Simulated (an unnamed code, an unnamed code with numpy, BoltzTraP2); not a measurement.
# LiCl: Seebeck coefficient, 300 K against p-type doping, fitted and tested on a withheld row

System: LiCl, 2 Li and 2 Cl in the cell, space group P6_3mc. Cell as run: a = 3.799, b = 3.799, c = 6.038 Å, angles 90.0, 90.0, 120.0°, 4 atoms. From the study “Band extrema and thermoelectric coefficients of LiCl”.

Method: DFT LDA, scalar-relativistic, plane waves, PAW (unnamed code). Settings shared by all rows: cutoff 420 eV. Semilocal functionals usually give gaps that are too small, and light masses that are too light along with them.

Boltzmann transport in rigid bands with a constant relaxation time, without phonon drag. Mean of the diagonal.

Results; the value marked ? is withheld:

```
p-type doping (cm⁻³)  Seebeck coefficient, 300 K (μV/K)
            1.000e17                              808.1
            1.000e18                              609.8
            3.000e18                                  ?
            1.000e19                              412.8
            3.000e19                              321.2
            1.000e20                              227.8
            3.000e20                              159.6
            1.000e21                              114.2
```

What Seebeck coefficient, 300 K should the row at p-type doping = 3.000e18 cm⁻³ hold? Fit a suitable law to the other rows.

**Law.** For a non-degenerate semiconductor the Seebeck coefficient moves by (k/e) ln 10 = 198 μV/K for each decade of carriers, a straight line in log10 n. Only rows with |S| over 200 μV/K (a picked bound, near the onset of degeneracy) and past any maximum of |S| are used. In symbols, S = c0 + c1 log10 n, with Seebeck coefficient, 300 K in μV/K.

**Fit.** Least squares on 5 rows: the means are 18.6954 for log10 n and 475.94 for the value; the sums about the means are Sxx = 5.76362 and Sxy = -1120.13. So c1 = Sxy/Sxx = -194.345 and c0 = 475.94 − c1 × 18.6954 = 4109.3.

```
p-type doping (cm⁻³)  log10 n  computed     fit  computed − fit
            1.000e17       17     808.1  805.44            2.66
            1.000e18       18     609.8  611.09           -1.29
            1.000e19       19     412.8  416.75           -3.95
            3.000e19   19.477     321.2  324.04           -2.84
            1.000e20       20     227.8  222.40            5.40
```

The slope is -194 μV/K a decade, 98 % of the non-degenerate 198.

**Prediction.** At p-type doping = 3.000e18 cm⁻³, log10 n = 18.477, so the law predicts 518.39 μV/K. The computed value is 515.5 μV/K, 2.89 below the prediction (0.6 % of it). The row lies between fitted rows, so this is an interpolation. The miss is about equal to the rms residual of the fit, 3.51.

Wall times in the study that this comes from, which may hold more runs than are used here (unnamed code, LDA, LiCl, 4 atoms, cutoff 420 eV), all on 2 threads of Intel Xeon Platinum 8259CL at 2.50GHz (Skylake/Cascade Lake), shared host:

| run | k-mesh | dense mesh | runs | wall time |
| --- | --- | --- | --- | --- |
| SCF | 6×6×4 | – | 1 | 4.5 s |
| cell relaxation | 9×9×4 | – | 3 | 3.9 to 11 s each |
| SCF | 9×9×4 | – | 2 | 1.6 to 6.7 s each |
| SCF, dense-mesh levels and bands, from a saved state | 9×9×4 | 18×18×10 | 1 | 11 s |
| SCF and states at listed k-points, from a saved state | 9×9×4 | – | 1 | 10 s |

[Launcher and loader lines and one remark on files are left out of these logs.]

[Logs are printed without paths, hosts, clocks, repeated set-up lines and the standing remarks that a program may print on its own settings, such as how far it seeks lower states.]

[Hosts, paths, dates, database ids (printed as entryN), source tags and the programs' standing remarks are cut or masked in the printed files.]
